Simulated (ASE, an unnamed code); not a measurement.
**What do other settings change for GaH10C2SeN2O3F3 (P2_1/c) (88 atoms)?**

The cell holds 88 atoms: 4 Ga, 40 H, 8 C, 4 Se, 8 N, 12 O and 12 F. Cell: a = 9.111 Å, b = 8.038 Å, c = 10.830 Å, α = 90.0°, β = 90.0°, γ = 90.0°. It derives from GaH10C2SeN2O3F3 (P2_1/c), repeated 1×1×1. GaH10C2SeN2O3F3, space group P2_1/c, structure from the Crystallography Open Database, 1 x 1 x 1 conventional cells; every coordinate displaced by a Gaussian of 0.03 Å; bonds to H set to neutron lengths (C-H 1.089, N-H 1.015, O-H 0.983, B-H 1.19 Å) where the listed ones are shorter.

Geometry: as in the input.

Reference run: Kohn-Sham DFT, PBE+D3(BJ), PAW (set soft_2, large core), plane waves (unnamed code), cutoff 420 eV, Γ point, fermi-dirac smearing of 0.025 eV.

| Property | Result |
| --- | --- |
| r.m.s. force component | 1.492 eV/Å |
| pressure | 5.21 GPa |
| gap (highest filled to lowest empty level) | 4.758 eV |
| SCF cycles | 14 |
| time | 9.6 s on 4 threads of Arm Neoverse V2, shared host |

**Question.** The same geometry is run again with each of these changes. How far do the results move, and how long does each run take?
- functional PBEsol+D3(BJ)
- charge -1 (spin polarised)
- functional BLYP+D3(BJ)
- dispersion D4
- support functions low
- support functions medium

Each row is set against the plane-wave reference (Kohn-Sham DFT, PBE+D3(BJ), PAW (set soft_2, large core), plane waves; r.m.s. force component 1.49 eV/Å). Energies are set beside the reference only for runs with its functional, potentials and electron count. Times are for 4 threads of Arm Neoverse V2, shared host. The reference's time includes grids, which some other runs skip.

```
                       run  Δ force, r.m.s. (meV/Å)  share of r.m.s. force (%)  Δ energy (meV/atom)  Δ pressure (GPa)  Δ gap (eV)  cycles     time  host memory (GiB)
                 reference                        -                          -                    -                 -           -      14    9.6 s               1.00
  functional PBEsol+D3(BJ)                      150                       10.1                    -             -2.06     -0.0627      14    9.3 s               0.99
charge -1 (spin polarised)                      127                       8.52                    -                 -           -      20     22 s                1.5
    functional BLYP+D3(BJ)                      146                       9.79                    -             0.543      0.0213      13    8.9 s               1.00
             dispersion D4                     13.1                      0.879                    -            -0.144           0      14     11 s               1.00
     support functions low                     6.58                      0.441                -4.98           -0.0443     -1.0e-4      14  1.7 min                1.9
  support functions medium                     6.55                      0.439                -5.00           -0.0459           0      16  2.2 min                2.3
```

Among the changes of functional, dispersion, potentials or spin set against this reference, functional PBEsol+D3(BJ) moves the forces most, by 150 meV/Å r.m.s. (10 %). Among numerical settings the force difference runs from 6.6 meV/Å (support functions medium) to 6.6 meV/Å (support functions low). At 88 atoms the fastest of the runs at a preset level, support functions low, takes roughly 11 times the time of plane waves (whose run also made extra analyses, so the like-for-like ratio is larger), in 14 SCF cycles against 14. Differences between support functions and plane waves include what basis error the plane-wave run still has. 

[Logs are printed without paths, hosts, clocks, repeated set-up lines and the standing remarks that a program may print on its own settings, such as how far it seeks lower states.]

[Hosts, paths, dates, database ids (printed as entryN), source tags and the programs' standing remarks are cut or masked in the printed files.]
